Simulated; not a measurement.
**CuCl (Nantokite, F-43m): phonons and vibrational spectra**

Task: relax CuCl (Nantokite, F-43m), then find its harmonic phonons.

Calculated with an electronic-structure code; DFT PBE, scalar-relativistic, plane waves, PAW.

This is a report of a sequence of runs, with most program output left out.

The database entry behind the starting cell differs from later determinations by our own check (0.1 to 0.3 % short, probably kX units), so it need not match the best structure at ambient conditions.

**1. Set-up**

Symmetry: F-43m, No. 216, cubic system. The conventional cell has a = 5.406 Å, b = 5.406 Å, c = 5.406 Å, α = 90.00°, β = 90.00°, γ = 90.00°. Nearest to Cu lie 4 Cl at 2.34 Å. Nearest to Cl lie 4 Cu at 2.34 Å. Farther neighbours and most contacts between anions are not listed.

**2. Relaxation**

The cell and atoms are relaxed, since residual forces and stress would shift the frequencies.

input.yaml

```yaml
crystal:
  lattice:
    - [0.0, 2.70285, 2.70285]
    - [2.70285, 0.0, 2.70285]
    - [2.70285, 2.70285, 0.0]
  atoms:
    - { symbol: Cu, position: [0.0, 0.0, 0.0] }
    - { symbol: Cl, position: [0.25, 0.25, 0.25] }
kpoints:
  mp_grid: { grid: [10, 10, 10] }
hamiltonian:
  xc: pbe
scf:
  occupations: { method: gaussian, width: 0.02 }
output:
  forces: true
  stress: true
  eigenvalues: true
relax:
  adjacent_minimum: "off"
  f_tol: 0.005
  max_steps: 80
  cell: { stress_tol: 0.05 }
```

Command:

```sh
$ dft run input.yaml --threads 4 --pin off --max-ram 7168MiB --backend cpu --events-out ev --progress --plain --runs-dir out
```

The job ended after 3.9 s (4 threads of Arm Neoverse V1, shared host; peak memory 0.35 GiB).

Relaxation path:

```tsv
step	energy less that of the first step (eV)	largest force component (eV/Å)	pressure (GPa)	volume (Å³)
1	0.0000	0.0000	0.51	39.49
2	-0.0003	0.0000	0.31	39.65
3	-0.0005	0.0000	0.01	39.89
4*	-0.0006	0.0000	0.00	39.89
```

Relaxation steps marked * repeat the geometry before them on a plane-wave basis chosen anew for their cell, so energy and pressure can jump there.

Forces are held to the 24 operations that the run works with; a distortion that breaks them can't arise in this run.

```tsv
conventional cell, symmetrised	before	after	change
a (Å)	5.406	5.424	+0.3 %
b (Å)	5.406	5.424	+0.3 %
c (Å)	5.406	5.424	+0.3 %
volume (Å³/atom)	19.75	19.95	+1.0 %
```

Final coordinates:

```cif
data_structure
_symmetry_space_group_name_H-M 'P 1'
_symmetry_Int_Tables_number 1
_cell_length_a 3.8353
_cell_length_b 3.8353
_cell_length_c 3.8353
_cell_angle_alpha 60.000
_cell_angle_beta 60.000
_cell_angle_gamma 60.000
_cell_volume 39.89
loop_
_atom_site_label
_atom_site_type_symbol
_atom_site_fract_x
_atom_site_fract_y
_atom_site_fract_z
_atom_site_occupancy
Cu1 Cu 0.00000 0.00000 0.00000 1
Cl2 Cl 0.25000 0.25000 0.25000 1
```

Numbers from this step:

```yaml
pressure: 0.003789 GPa
gap_on_the_k_mesh: 0.5268 eV
volume_per_atom: 19.95 Å³
direct_gap_on_mesh: 0.5268 eV
```

In this step the volume went from 19.75 to 19.95 Å³/atom.

**3. Relaxing to small forces for the phonons**

Phonons need a cell at rest on their own settings, so the relaxation is repeated with tight tolerances on forces and stress on the k mesh and occupations of the first response run.

input.yaml

```yaml
crystal:
  lattice:
    - [0.0, 2.7119607883, 2.7119607883]
    - [2.7119607883, 0.0, 2.7119607883]
    - [2.7119607883, 2.7119607883, 0.0]
  atoms:
    - { symbol: Cu, position: [0.0, 0.0, 0.0] }
    - { symbol: Cl, position: [0.25, 0.25, 0.25] }
kpoints:
  mp_grid: { grid: [12, 12, 12] }
hamiltonian:
  xc: pbe
scf:
  occupations: { method: fixed }
output:
  forces: true
  stress: true
  eigenvalues: true
relax:
  adjacent_minimum: "off"
  f_tol: 0.001
  max_steps: 60
  cell: { stress_tol: 0.01 }
```

The job ended after 3.1 s (4 threads; peak memory 0.38 GiB; 12 s of CPU time).

Little changed from the start: no atom moved by 0.005 Å and no cell edge by 0.1 %.

This step gave:

```
pressure           : 0.003453 GPa
gap on the k-mesh  : 0.5269 eV
direct gap on mesh : 0.5269 eV
```

The forces vanish by symmetry and the pressure is 0.003 GPa, within the tolerances set. The cell now holds 19.95 Å³/atom.

**4. Zone-centre response**

The zone centre comes first: it holds the modes that light can see, as far as symmetry allows. The response to a homogeneous field gives the Born charges and the dielectric tensor.

input.yaml, the sections that differ from step 3:

```yaml
output:
  eigenvalues: true
phonons:
  method: dfpt
  dielectric: true
  rigid_motions: translations
# crystal, kpoints, hamiltonian, scf: as in step 3
# relax: removed
```

Wall time 40 s (4 threads); peak memory 0.94 GiB.

This step gave:

| Item | Value |
| --- | --- |
| sum-rule residual before enforcement | 1.55e-4 eV/Å² |
| miss of the charge sum rule | 2.73e-5 e |
| estimated error of the dielectric tensor | 0.01412 |
| estimated error of the Born charges | 0.01934 e |
| point group | -43m |
| highest optical mode at the zone centre (no LO-TO term) | 131.3 cm⁻¹ |
| lowest optical zone-centre mode | 131.3 cm⁻¹ |
| mean high-frequency dielectric constant | 5.269 |
| largest Born charge (third of the trace) | 1.137 e |
| mean static dielectric constant | 9.329 |
| top of the zone-centre spectrum with the field | 174.8 cm⁻¹ |

Without the LO-TO term. Patterns of degenerate modes are one choice out of their space. Modes at Γ, with each element's share of the kinetic energy:

```tsv
mode	frequency (cm⁻¹)	symmetry	Cu %	Cl %
1	0.0	acoustic	64	36
2	0.0	acoustic	64	36
3	0.0	acoustic	64	36
4	131.3	T2	36	64
5	131.3	T2	36	64
6	131.3	T2	36	64
```

Displacements in mode 4 (131.3 cm⁻¹), the largest set to 1:
```
Cu1 -0.56  0.00  0.00
Cl2  1.00  0.00  0.00
```

Optical modes at the zone centre, without and with the macroscopic field of the longitudinal modes; each column is sorted by frequency, so a row need not hold one and the same mode. Modes with and without the field, by row:

```tsv
rank among optical modes	no field (cm⁻¹)	q along (1, 0, 0) (cm⁻¹)
1	131.3	131.3
2	131.3	131.3
3	131.3	174.8
```

Born charge (rows field, columns displacement) (e), principal values of the symmetric part by kind of site:

```tsv
atom	atoms with these values	low	middle	high	mean
Cu1	1	1.14	1.14	1.14	1.14
Cl2	1	-1.14	-1.14	-1.14	-1.14
```

In full for Cl2:

```
-1.14  0.00  0.00
 0.00 -1.14  0.00
 0.00  0.00 -1.14
```

High-frequency dielectric tensor:

```
5.27 0.00 0.00
0.00 5.27 0.00
0.00 0.00 5.27
```

Static dielectric tensor (ions relaxed, fixed cell):

```
9.33 0.00 0.00
0.00 9.33 0.00
0.00 0.00 9.33
```

Transverse modes. Lines of the infrared spectrum (strongest = 100):

```tsv
position (cm⁻¹)	label	relative intensity
131	T2	100
```

Before it was imposed, the acoustic sum rule was missed by 1.5e-4 eV/Å² and the charge sum rule by 2.7e-5 e. Small misses are needed for a sound result but don't prove that mesh and cutoff are converged. The lowest optical mode is real, 131 cm⁻¹.

**5. Response at finite wavevector**

Stability and thermal properties need the whole zone. Linear response on a 4×4×4 q mesh gives force constants as far as a supercell of that size would, and the tensors from the zone-centre run are typed in so that the long-range dipole term is interpolated apart.

input.yaml, the sections that differ from step 4:

```yaml
phonons:
  method: dfpt
  qmesh: [4, 4, 4]
  temperatures: { t_max: 1000, t_step: 50 }
  qpath:
    path:
      - [[0.0, 0.0, 0.0], [-0.5, -0.5, 0.0], [-0.375, -0.375, 0.25]]
      - [[-0.375, 0.0, 0.375], [0.0, 0.0, 0.0], [0.0, 0.0, 0.5], [-0.5, -0.25, 0.25], [-0.5, -0.5, 0.0]]
    npoints: 10
  non_analytic_term:
    high_frequency_dielectric_tensor: [[5.2691, 0.0, 0.0], [0.0, 5.2691, 0.0], [0.0, 0.0, 5.2691]]
    born_effective_charges:
      - { species: Cu, tensor: [[1.1366, 0.0, 0.0], [0.0, 1.1366, 0.0], [0.0, 0.0, 1.1366]] }
      - { species: Cl, tensor: [[-1.1366, 0.0, 0.0], [0.0, -1.1366, 0.0], [0.0, 0.0, -1.1366]] }
    source: "zone-centre run at this cell"
# crystal, kpoints, hamiltonian, scf, output: as in step 4
```

Elapsed: 4.3 min, on 4 threads; peak memory 2.7 GiB.

This step gave:

| Item | Value |
| --- | --- |
| sum-rule residual before enforcement | 1.06e-5 eV/Å² |
| lowest frequency on the path | 0 cm⁻¹ |
| highest frequency on the path or at a solved wavevector | 240.0 cm⁻¹ |
| mean frequency | 127.5 cm⁻¹ |
| Debye temperature (second moment) | 275 K |
| logarithmic mean frequency | 99.6 cm⁻¹ |
| lowest mode on the q mesh (acoustic modes at Γ apart) | 28.56 cm⁻¹ |
| zero-point energy per atom | 23.72 meV |
| heat capacity at 300 K | 23.94 J/(mol atoms K) |
| vibrational entropy at 300 K | 43.90 J/(mol atoms K) |
| edges of the widest gap between branches, on path and mesh | 110.3, 131.3 cm⁻¹ |

Frequencies (cm⁻¹) solved at each irreducible wavevector; negative means imaginary. Frequencies by wavevector, by row:

```tsv
q in reciprocal lattice units	star	mode 1	mode 2	mode 3	mode 4	mode 5	mode 6
0 0 0	1	0	0	0	131.3	131.3	131.3
0 0 0.25	8	28.6	28.6	84.5	152.7	152.7	207.9
0 0 -0.5	4	33	33	100.6	169.8	169.8	240
0 0.25 0.25	6	36.3	36.3	89.2	174.1	174.1	202.2
0 0.25 -0.5	24	36.7	40.3	105.7	189	200.1	229.2
0 0.25 -0.25	12	34.2	41.9	101.4	171.4	199.6	223.2
0 -0.5 -0.5	3	36.7	36.7	109.4	204.9	204.9	229.7
0.25 -0.5 -0.25	6	34.6	43.7	110.3	208.2	216.3	220.1
```

Interpolated from a 4×4×4 q mesh, with the LO-TO term (at Γ the limit along the path; where Γ stands inside the path, tables give the limit on arrival). The phonon branches at the labelled points (cm⁻¹):

```tsv
point	branch 1	branch 2	branch 3	branch 4	branch 5	branch 6
Γ	0	0	0	131	131	175
halfway	36	36	89	174	174	202
X	37	37	109	205	205	230
halfway	36	38	110	202	210	228
U	36	38	110	195	219	224
jump to K	36	38	110	195	219	224
halfway	30	44	89	158	180	211
Γ	0	0	0	131	131	175
halfway	29	29	84	153	153	208
L	33	33	101	170	170	240
halfway	36	40	106	185	198	234
W	35	44	110	208	216	220
halfway	35	40	110	207	209	227
X	37	37	109	205	205	230
```

The phonon density of states has structure finer than the step of the table below, so its rows give means over 10 cm⁻¹, whole bins alone (the curve runs from 1 to 241 cm⁻¹). Peaks (cm⁻¹: height): 35.0: 0.231, 109.0: 0.0984, 203.0: 0.0461, 227.0: 0.0864.

Tetrahedra on a 20×20×20 mesh, mean over bins of 2 cm-1. Interpolated from a 4×4×4 q mesh. The phonon density of states by wavenumber; means over each step:

wavenumber (cm⁻¹), phonon density of states (1/cm⁻¹/cell) and a bar:
```
       10      0.001 
       20      0.005 #
       30      0.048 ##########
       40      0.146 ##############################
       50      0.001 
       60      0.001 
       70      0.003 #
       80      0.005 #
       90      0.012 ##
      100      0.038 ########
      110      0.040 ########
      120      0.000 
      130      0.001 
      140      0.004 #
      150      0.009 ##
      160      0.015 ###
      170      0.029 ######
      180      0.037 ########
      190      0.041 ########
      200      0.044 #########
      210      0.034 #######
      220      0.031 ######
      230      0.048 ##########
```

The partial phonon density of states has structure finer than the step of the table below, so its rows give means over 10 cm⁻¹, whole bins alone (the curve runs from -10 to 257 cm⁻¹). Peaks (cm⁻¹: height): Cl 37.0: 0.0281, 203.1: 0.0401, 226.6: 0.0672; Cu 37.0: 0.168, 107.5: 0.0650.

Phonopy on the run's constants, 19x19x19 mesh, Gaussian sigma 2.0 cm-1. Interpolated from a 4×4×4 q mesh. Table of partial phonon density of states by wavenumber; means over each step; values in 1/cm⁻¹/cell:

```tsv
wavenumber (cm⁻¹)	Cl	Cu
0	3.4e-5	5.9e-5
10	3.8e-4	7.8e-4
20	0.00161	0.00400
30	0.00942	0.0431
40	0.0187	0.119
50	6.3e-4	0.00349
60	3.3e-4	0.00102
70	5.4e-4	0.00211
80	8.0e-4	0.00446
90	0.00118	0.0110
100	0.00166	0.0360
110	5.5e-4	0.0384
120	4.5e-7	1.4e-4
130	4.8e-4	2.5e-4
140	0.00319	0.00137
150	0.00663	0.00227
160	0.0122	0.00334
170	0.0236	0.00527
180	0.0307	0.00595
190	0.0347	0.00556
200	0.0386	0.00505
210	0.0312	0.00308
220	0.0323	0.00179
230	0.0434	0.00169
240	0.00698	2.8e-4
250	4.1e-6	0
```

Second derivatives of the energy by pair, one row for each kind of neighbour of each atom listed. Each entry sums the pair over the periodic images of the supercell that the q mesh stands for, and in a polar crystal it holds the long-range dipole part too. Force constants by pair, by row:

```tsv
atom	neighbour	distance (Å)	third of the trace (eV/Å²)	along the pair's line (eV/Å²)
Cu1	itself	0	1.891	–
Cu1	Cl	2.349	-0.445	-1.586
Cu1	Cu	3.835	-0.0094	-0.1893
Cu1	Cl	4.497	-0.0054	0.0416
Cu1	Cu	5.424	-0.0065	-0.0294
Cu1	Cl	5.911	0.0226	0.0778
Cu1	Cu	6.643	-0.0069	-0.0324
Cu1	Cl	7.046	0.0031	0.0133
Cu1	Cl	7.046	-4.00e-4	0.0106
Cl2	itself	0	4.652	–
Cl2	Cu	2.349	-0.445	-1.586
Cl2	Cl	3.835	-0.2381	-0.6926
Cl2	Cu	4.497	-0.0054	0.0416
Cl2	Cl	5.424	0.0028	-0.0131
Cl2	Cu	5.911	0.0226	0.0778
Cl2	Cl	6.643	-0.0072	-0.0259
Cl2	Cu	7.046	0.0031	0.0133
Cl2	Cu	7.046	-4.00e-4	0.0106
```

Harmonic thermodynamic functions per atom, from the density of states. Interpolated from a 4×4×4 q mesh. Thermodynamic functions, by row:

```tsv
T (K)	F_vib (meV/atom)	S (J/mol-atom/K)	C_V (J/mol-atom/K)
0	23.72	0	0
50	21.66	9.699	11.28
100	13.89	19.93	18.28
200	-14.86	34.39	22.8
300	-55.72	43.9	23.94
400	-105	50.85	24.37
500	-160.6	56.31	24.57
600	-221.4	60.8	24.68
700	-286.4	64.61	24.75
800	-355.1	67.92	24.8
900	-427.1	70.84	24.83
1000	-501.9	73.46	24.85
```

Harmonic mean-square displacement, third of the trace. Interpolated from a 4×4×4 q mesh. Mean square displacements, by row:

```tsv
T (K)	Cu1 U_eq (Å²)	Cl2 U_eq (Å²)
0	0.00519	0.00367
100	0.01897	0.0093
300	0.05526	0.02521
600	0.1102	0.04985
```

Symmetry leaves 8 wavevectors to solve. The lowest mode among them, the acoustic zeros apart, lies at q = (0, 0, 0.25) and is real, 28.6 cm⁻¹.

**6. Outcome**

| Quantity | Value |
| --- | --- |
| space group after relaxation (within 0.01 Å) | F-43m |
| volume per atom | 19.9 Å³ |
| gap on the k-mesh | 0.527 eV |
| highest optical mode at the zone centre (no LO-TO term) | 131 cm⁻¹ |
| top of the zone-centre spectrum with the field | 175 cm⁻¹ |
| lowest optical zone-centre mode | 131 cm⁻¹ |
| mean high-frequency dielectric constant | 5.27 |
| mean static dielectric constant | 9.33 |
| largest Born charge (third of the trace) | 1.14 e |
| lowest mode on the q mesh (acoustic modes at Γ apart) | 28.6 cm⁻¹ |
| highest frequency on the path or at a solved wavevector | 240 cm⁻¹ |
| zero-point energy per atom | 23.7 meV |
| heat capacity at 300 K | 23.9 J/(mol atoms K) |
| vibrational entropy at 300 K | 43.9 J/(mol atoms K) |
| Debye temperature (second moment) | 275 K |
| imaginary modes on the 4×4×4 q mesh | none |

**Reading.** The structure is a minimum as far as tested: no mode is imaginary at the 8 irreducible wavevectors of the 4×4×4 mesh, and the softest away from the acoustic zeros lies at 29 cm⁻¹. Without the field, the optical modes at Γ form one degenerate level at 131 cm⁻¹. With the macroscopic field of the longitudinal modes the top of the zone-centre spectrum lies at 175 cm⁻¹, against 131 cm⁻¹ without it. Lattice motion raises the mean dielectric constant from 5.269 to 9.329. The strongest infrared line is at 131 cm⁻¹. On the path and the mesh, the widest gap between branches runs from 110 to 131 cm⁻¹. The program warns that the interpolation holds no quadrupole term, so branches close to Γ can be off in this crystal. These are harmonic frequencies at zero temperature: anharmonic shifts, linewidths and thermal expansion are left out.

[Logs are printed without paths, hosts, clocks, repeated set-up lines and the standing remarks that a program may print on its own settings, such as how far it seeks lower states.]

[Hosts, paths, dates, database ids (printed as entryN), source tags and the programs' standing remarks are cut or masked in the printed files.]
